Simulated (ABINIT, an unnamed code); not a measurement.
Planning a run of ABINIT 10.8.3.22 (patched build) on BaTe (Fm-3m). The input:

```
acell 3*1.0 Angstrom
rprim 
  -0.000000000000 3.493000000000 3.493000000000
  3.493000000000 -0.000000000000 3.493000000000
  3.493000000000 3.493000000000 -0.000000000000
ntypat 2
znucl 56 52
natom 2
typat 1 2
xred 
  0.000000000000 0.000000000000 0.000000000000
  0.500000000000 0.500000000000 0.500000000000
pp_dirpath "pseudos"
pseudos "Ba.upf, Te.upf"
ecut 34
ngkpt 6 6 6
nshiftk 1
shiftk 0 0 0
kptopt 1
chksymbreak 0
nband 18
occopt 1
tolvrs 1e-10
nstep 60
prtwf 0
optforces 0
optstress 0
indata_prefix "in"
outdata_prefix "out"
tmpdata_prefix "tmp"
```

The database entry behind the starting cell differs from later determinations by our own check (about 0.2 % short), so it need not match the best structure at ambient conditions.

```sh
abinit run.abi > log
```

Q: How long will it take on 1 MPI rank of Arm Neoverse V2, shared host, and how much memory?

It took 42 s; on shared hardware allow 21 s to 83 s. Peak host memory was 0.11 GiB.

[Paths, hosts, dates, memory and timing lines, banners, echoed tables and standing remarks are left out of the program output.]

[Logs are printed without paths, hosts, clocks, repeated set-up lines and the standing remarks that a program may print on its own settings, such as how far it seeks lower states.]

[Runs of the session that timed out or met a known fault of the program may be left out.]

[Hosts, paths, dates, database ids (printed as entryN), source tags and the programs' standing remarks are cut or masked in the printed files.]

[G0W0 gaps are taken among the corrected bands and points alone; a level outside them can change the order at an edge.]

[Where the unnamed code stands beside ABINIT at settings called matched, ABINIT's density can come from a denser mesh and the files from another edition; pairs whose starting gaps differed by over 0.03 eV were left out, so agreement reads better than it is.]
